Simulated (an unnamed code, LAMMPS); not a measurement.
**Molecular dynamics of 59Ga2O3-41Li2O (mol %) with crystalline order left by the classical run (134 atoms)**

Wanted: a short trajectory of 59Ga2O3-41Li2O (mol %) with crystalline order left by the classical run (134 atoms) with its pair distributions.

Main program and level: unnamed code; Kohn-Sham DFT, RPBE, PAW (set soft_2), plane waves.

### 1. The structure

The cell holds 134 atoms: 38 Ga, 26 Li and 70 O. Cell: a = 10.791 Å, b = 10.791 Å, c = 10.791 Å, α = 90.0°, β = 90.0°, γ = 90.0°. 134 atoms (38 Fe, 26 Li, 70 O) placed at random at 4.11 g/cm³, melted at 5000 K for 10 ps at fixed volume with the Morse and Coulomb pair potential with partial charges (Pedone, Malavasi, Menziani, Cormack and Segre, J. Phys. Chem. B 110, 11780 (2006)). Quenched from 5000 K to 300 K at 10 K/ps and fixed volume, held 10 ps at zero pressure, then minimised at fixed cell. Then Fe was replaced by Ga and the cell scaled by 1.005 (the potential has no terms for the new elements, so the cell is a start for a DFT relaxation).

Limits known from the start: The quench rate of 10 K/ps is many orders above laboratory rates, so the cell is likely richer in defects and strain than a real sample. The starting topology of bonds comes from the classical model. The Brillouin zone is sampled at Γ only, in a cell whose shortest periodic width is 11 Å.

### 2. The classical run that made the cell

A classical potential supplies the starting structure, since it reaches far longer times than DFT.

This step: classical MD, Morse and Coulomb pair potential with partial charges (Pedone, Malavasi, Menziani, Cormack and Segre, J. Phys. Chem. B 110, 11780 (2006)) (LAMMPS 22 Jul 2025 - Update 4).

Contents of in.lmp:

```
# melt-quench of Fe38Li26O70
units metal
atom_style charge
boundary p p p
region box block 0 11.1444 0 11.1444 0 11.1444
create_box 3 box
mass 1 55.8450   # Fe
mass 2 6.9400   # Li
mass 3 15.9990   # O
create_atoms 1 random 38 702693 NULL overlap 1.5 maxtry 2000
create_atoms 2 random 26 702700 NULL overlap 1.5 maxtry 2000
create_atoms 3 random 70 702707 NULL overlap 1.5 maxtry 2000
pair_style hybrid/overlay pedone 5.5 coul/long 8.0
pair_coeff * * coul/long
pair_coeff 1 3 pedone 0.418981 1.620376 2.382183 2   # Fe-O
pair_coeff 2 3 pedone 0.001114 3.429506 2.681360 1   # Li-O
pair_coeff 3 3 pedone 0.042395 1.379316 3.618701 22   # O-O
set type 1 charge 1.8
set type 2 charge 0.6
set type 3 charge -1.2
kspace_style pppm 1.0e-4
neigh_modify delay 0 every 1 check yes
thermo_style custom step time temp pe press density
thermo_modify norm yes
timestep 0.002
thermo 100
min_style cg
minimize 1e-4 1e-4 200 2000
reset_timestep 0
velocity all create 5000 702694 mom yes dist gaussian
fix lim all nve/limit 0.05
fix lan all langevin 5000 5000 0.2 702695 zero yes
thermo 500
run 1000 post no
# [... 10 lines left out ...]
thermo 1666
fix md all npt temp 300 300 0.2 iso 0 0 2
run 5000 post no
unfix md
thermo 100
min_style cg
minimize 0 1e-3 2000 20000
write_dump all custom glass.dump id type xs ys zs modify sort id
```

Command:

```sh
> lmp -in in.lmp -log none -nocite
```

Numbers of over 12 decimals in the logs are rounded to 6 here.

Output:

```text
LAMMPS (22 Jul 2025 - Update 4)
Created orthogonal box = (0 0 0) to (11.1444 11.1444 11.1444)
Created 38 atoms
Created 26 atoms
Created 70 atoms
PPPM initialization ...
  G vector (1/distance) = 0.38039133
  grid = 12 12 12
  estimated relative force accuracy = 5.1501077e-05
   Step          Time           Temp          PotEng         Press         Density
         0   0              0              0.41779011     991039.38      4.1060091
        79   0.158          0             -10.500189     -67147.185      4.1060091
Minimization stats:
  Stopping criterion = energy tolerance
[... 37 lines left out ...]
    244902   489.804        291.70555     -10.678144     -1794.6286      4.6293285
    246000   492            302.42855     -10.675831     -12278.159      4.5907078
   Step          Time           Temp          PotEng         Press         Density
    246000   492            302.42855     -10.675828     -12273.964      4.5907078
    246014   492.028        302.42855     -10.71263      -18239.003      4.5907078
Minimization stats:
  Stopping criterion = linesearch alpha is zero
  Energy initial, next-to-last, final =
     -10.6758275552579  -10.7126298988427  -10.7126298988427
  Force two-norm initial, final = 12.426294 0.31016024
  Iterations, force evaluations = 14 59
```

### 3. Single point at the start

A single point comes first, to see the forces before anything moves.

Contents of input.yaml:

```yaml
crystal:
  lattice:
    - [10.79119, 0.0, 0.0]
    - [0.0, 10.79119, 0.0]
    - [0.0, 0.0, 10.79119]
  atoms:
    - { symbol: Ga, position: [0.57878, 0.73848, 0.00216] }
    - { symbol: Ga, position: [0.4367, 0.78014, 0.54614] }
    - { symbol: Ga, position: [0.92157, 0.06317, 0.08343] }
    - { symbol: Ga, position: [0.78919, 0.09165, 0.61092] }
    - { symbol: Ga, position: [0.02335, 0.6257, 0.66173] }
    - { symbol: Ga, position: [0.72647, 0.2047, 0.89837] }
    - { symbol: Ga, position: [0.53063, 0.10525, 0.68914] }
    - { symbol: Ga, position: [0.51341, 0.62334, 0.29628] }
    - { symbol: Ga, position: [0.94872, 0.78072, 0.04216] }
    - { symbol: Ga, position: [0.09094, 0.4646, 0.45034] }
    - { symbol: Ga, position: [0.58551, 0.44811, 0.83305] }
    - { symbol: Ga, position: [0.25662, 0.13786, 0.72054] }
    - { symbol: Ga, position: [0.59886, 0.97919, 0.44175] }
    - { symbol: Ga, position: [0.08248, 0.93757, 0.80874] }
    - { symbol: Ga, position: [0.08048, 0.26946, 0.00714] }
    - { symbol: Ga, position: [0.23205, 0.72245, 0.83495] }
    - { symbol: Ga, position: [0.24488, 0.7284, 0.09597] }
    - { symbol: Ga, position: [0.72464, 0.88266, 0.18085] }
    - { symbol: Ga, position: [0.58523, 0.36732, 0.12574] }
    - { symbol: Ga, position: [0.86302, 0.41658, 0.75438] }
    - { symbol: Ga, position: [0.72142, 0.74139, 0.4629] }
    - { symbol: Ga, position: [0.78311, 0.59534, 0.21979] }
    - { symbol: Ga, position: [0.14727, 0.38963, 0.71048] }
    - { symbol: Ga, position: [0.22636, 0.02828, 0.0226] }
    - { symbol: Ga, position: [0.90614, 0.85177, 0.62222] }
    - { symbol: Ga, position: [0.24034, 0.67514, 0.37107] }
    - { symbol: Ga, position: [0.89745, 0.34391, 0.27864] }
    - { symbol: Ga, position: [0.06642, 0.05043, 0.52379] }
    - { symbol: Ga, position: [0.47187, 0.21577, 0.40324] }
    - { symbol: Ga, position: [0.74679, 0.65503, 0.74385] }
    - { symbol: Ga, position: [0.40547, 0.88212, 0.26351] }
    - { symbol: Ga, position: [0.40466, 0.34817, 0.64332] }
    [... 96 atom lines left out ...]
    - { symbol: O, position: [0.70965, 0.48382, 0.66599] }
    - { symbol: O, position: [0.65914, 0.5739, 0.4006] }
    - { symbol: O, position: [0.58365, 0.24364, 0.26466] }
    - { symbol: O, position: [0.3692, 0.70137, 0.22937] }
    - { symbol: O, position: [0.6273, 0.6202, 0.86996] }
    - { symbol: O, position: [0.57291, 0.8768, 0.87921] }
kpoints:
  mp_grid: { grid: [1, 1, 1] }
hamiltonian:
  xc: rpbe
scf:
  occupations: { method: fermi_dirac, width: 0.078 }
output:
  forces: true
```

Command:

```sh
> dft run input.yaml --threads 4 --pin off --max-ram 8192MiB --backend cpu --events-out ev --progress --plain --runs-dir out
```

Output:

```text
Engine: dft, aarch64-unknown-linux-gnu
Pseudopotentials: kind: paw
Pseudopotential: Ga, paw, valence charge 13, recommended cutoff 420 eV (normal), Ga.paw
Pseudopotential: Li, paw, valence charge 3, recommended cutoff 420 eV (normal), Li.paw
Pseudopotential: O, paw, valence charge 6, recommended cutoff 420 eV (normal), O.paw
[... 5 lines on functional and potentials left out ...]
Crystal: 134 atoms, lattice volume = 1256.632 Å³
Basis set: ecut = 420 eV, 24573 PW (Γ), exchange–correlation on 150×150×150 points (8 copies of the dense FFT grid, shifted against one another)
Bands: 630, of which v1, the nominal top of the filled ones, is band 496 counted from 1 (495 counted from 0)
Symmetry: 1 space group operations
Space group: P1 (ITA 1), of the structure as read, at distance tolerance 1.1e-4 Å
k-points: 1
[... 9 lines on functional and potentials left out ...]
Initial density: superposition of atomic densities (neutral atoms: chi_scale 0, normalization atom), corrected by the library's trained network
Initial wavefunctions: pseudopotential atomic-orbital guess
Functional: x = rpbe, c = pbe(β = 0.066725)
SCF iter   1: F=—  HF=-189208.707604 eV  |F-HF|=—  |Δ(HF+E_count)|=         —  Δρ=5.41e-3  dr2=3.46e-1  ethr=1.77e-3  ⟨swp⟩=5.0  Hψ=2446  notcnv=0  defer=102
preconditioner: auto → Resta (q_TF=auto, 2.623 Å⁻¹)  ε∞=4.3  [insulator: Δε(μ)=1.798 eV  Ē_g=17.800 eV  σ=0.078 eV  W_gap=1.00  n_scr=388 (ndim 8)  ℏωp=32.1 eV  f_vac=0.018  D(μ)=0.00/eV (n_scr^D=0)  ε∞_Penn≈4.3]
SCF iter   2: F=—  HF=-189208.624076 eV  |F-HF|=—  |Δ(HF+E_count)|=   8.35e-2  Δρ=2.37e-3  dr2=4.69e-2  ethr=3.49e-5  ⟨swp⟩=3.0  Hψ=1221  notcnv=0  defer=119
SCF iter   3: F=—  HF=-189208.620832 eV  |F-HF|=—  |Δ(HF+E_count)|=   3.24e-3  Δρ=1.01e-3  dr2=1.15e-2  ethr=4.73e-6  ⟨swp⟩=2.0  Hψ=900  notcnv=0  defer=64
automatic band count: iteration 3 solves 575 bands in place of 630: the levels show a gap, and the empty bands left out lie too high to hold charge; the band table lists the bands solved (type scf.n_extra_bands for more)
SCF iter   4: F=—  HF=-189208.620994 eV  |F-HF|=—  |Δ(HF+E_count)|=   1.62e-4  Δρ=3.49e-4  dr2=1.44e-3  ethr=1.16e-6  ⟨swp⟩=2.0  Hψ=909  notcnv=0  defer=64
SCF iter   5: F=—  HF=-189208.621116 eV  |F-HF|=—  |Δ(HF+E_count)|=   1.21e-4  Δρ=1.30e-4  dr2=2.26e-4  ethr=1.45e-7  ⟨swp⟩=2.0  Hψ=969  notcnv=0  defer=64
SCF iter   6: F=—  HF=-189208.621259 eV  |F-HF|=—  |Δ(HF+E_count)|=   1.43e-4  Δρ=6.29e-5  dr2=4.89e-5  ethr=2.28e-8  ⟨swp⟩=2.0  Hψ=998  notcnv=0  defer=64
SCF iter   7: F=—  HF=-189208.619046 eV  |F-HF|=—  |Δ(HF+E_count)|=   2.21e-3  Δρ=2.41e-5  dr2=7.20e-6  ethr=4.93e-9  ⟨swp⟩=2.0  Hψ=1071  notcnv=0  defer=64
SCF iter   8: F=—  HF=-189208.619053 eV  |F-HF|=—  |Δ(HF+E_count)|=   6.65e-6  Δρ=7.56e-6  dr2=8.41e-7  ethr=7.25e-10  ⟨swp⟩=2.0  Hψ=994  notcnv=0  defer=64
SCF iter   9: F=—  HF=-189208.619054 eV  |F-HF|=—  |Δ(HF+E_count)|=   1.14e-6  Δρ=5.38e-6  dr2=3.19e-7  ethr=8.48e-11  ⟨swp⟩=2.0  Hψ=994  notcnv=0  defer=64
SCF iter  10: F=-189208.619054 eV  HF=-189208.619054 eV  |F-HF|=3.03e-8  |Δ(HF+E_count)|=   1.05e-7  Δρ=1.34e-6  dr2=2.61e-8  ethr=1.01e-11  ⟨swp⟩=2.0  Hψ=2043  notcnv=0
SCF 1 converged in 10 iterations: F = -189208.619054 eV  dr2 = 2.61e-8
  greatest PAW one-centre occupation: 1.000 electrons in one spin orbital (limit 2), on the Li atom at site 49 (counted from 0), in its partial waves of l = 0
SCF converged after 10 iterations
Free energy (F): -189208.619054 eV
Harris-Foulkes:  -189208.619054 eV  (|F-HF|=3.03e-8)
Internal energy: -189208.618969 eV  (E = F + TS)
E sigma→0 (E₀):  -189208.619011 eV
Entropy (-TS):   -0.000085 eV (-0.001 meV/atom)
Fermi energy:    9.303794 eV
--- Per-component energies (eV) ---
  E_band       = -2815.707571
  E_kinetic    = 17344.513247
  E_local      = -98466.924410  (includes V_loc(G=0)·N_el)
  E_nonlocal   = 18904.526884
  E_hartree    = 43786.863320
  E_xc         = -8065.323296
  E_vxc        = -9139.280284  (∫ρ·V_xc dr)
  E_paw        = -87897.649358  (= ΣΔE_a)
  E_vpaw       = -19032.435928  (= ΣTr[D̂ρ^β])
  E_aug_tail   = 0.166808  (compensation charges beyond the density's cutoff)
  E_ewald      = -74808.614423
  E_core_change = -6.177740  (= ΣΔE_core)
  E_smearing   = -0.000085  (= −TS)
  E_closure    = -0.000000  (closes the sum)
  Σ components = -189208.619054   (vs F -189208.619054, Δ=0.00e0)
--- Forces (eV/Å), atoms counted from 1 ---
  atom   1  Ga     0.65969285     0.61088938    -0.04644385
  atom   2  Ga     0.68136273    -0.32575232    -0.94664587
  atom   3  Ga    -0.15980262    -0.42477248    -0.80249137
  atom   4  Ga     0.70039517    -0.47135567     0.15338612
  atom   5  Ga    -0.15805915    -0.56446926     0.14913386
  atom   6  Ga     0.39770167     0.60256868    -0.41598033
  atom   7  Ga    -0.41545347     1.02221838    -0.07441964
  atom   8  Ga     0.18371849     0.25190349     0.28341947
  atom   9  Ga    -0.15426468     1.11475346    -0.02817018
  atom  10  Ga     0.13247663     0.10322395    -0.28619585
  atom  11  Ga     0.10820062    -0.46561642    -0.41471732
  atom  12  Ga    -0.82557285     0.69375476    -0.02621868
  atom  13  Ga     0.11465023    -0.88468549     0.18923209
  atom  14  Ga    -0.21704751     0.73009461     0.07385265
[...]
atom 133  O     -0.30981087     0.04478648     0.14803151
  atom 134  O     -0.17848463    -0.12414980     0.57915890
  max |Σ_I F_I| component: 4.26e-5 eV/Å
```

The job ended after 32 s (4 threads of Arm Neoverse V1, shared host; peak memory 2.2 GiB).

Read from the output:

```
free energy            : -189208.6191 eV
free energy per atom   : -1412.0046 eV/atom
SCF cycles             : 10
r.m.s. force component : 0.3522 eV/Å
longest force          : 1.464 eV/Å
Fermi energy           : 9.304 eV
```

The r.m.s. force component of 0.35 eV/Å sets the starting point.

Neighbours are counted within 2.50 Å (O-Ga), 2.58 Å (O-Li).

Length of the force by element and coordination:

```csv
element,coordination,atoms,mean length of the force (eV/Å),spread,least,most
Ga,all,38,0.713,0.303,0.195,1.46
Ga,5,5,0.650,0.303,0.249,1.13
Ga,6,33,0.723,0.301,0.195,1.46
Li,all,26,0.428,0.235,0.0536,0.874
Li,4,4,0.580,0.152,0.387,0.762
Li,5,8,0.516,0.256,0.194,0.874
Li,6,14,0.333,0.196,0.0536,0.771
O,all,70,0.495,0.229,0.0861,1.15
O,4,13,0.463,0.21,0.237,0.822
O,5,31,0.511,0.208,0.117,1.03
O,6,26,0.493,0.259,0.0861,1.15
```

(Part 1 of 3 ends here.)

[Logs are printed without paths, hosts, clocks, repeated set-up lines and the standing remarks that a program may print on its own settings, such as how far it seeks lower states.]

[Hosts, paths, dates, database ids (printed as entryN), source tags and the programs' standing remarks are cut or masked in the printed files.]
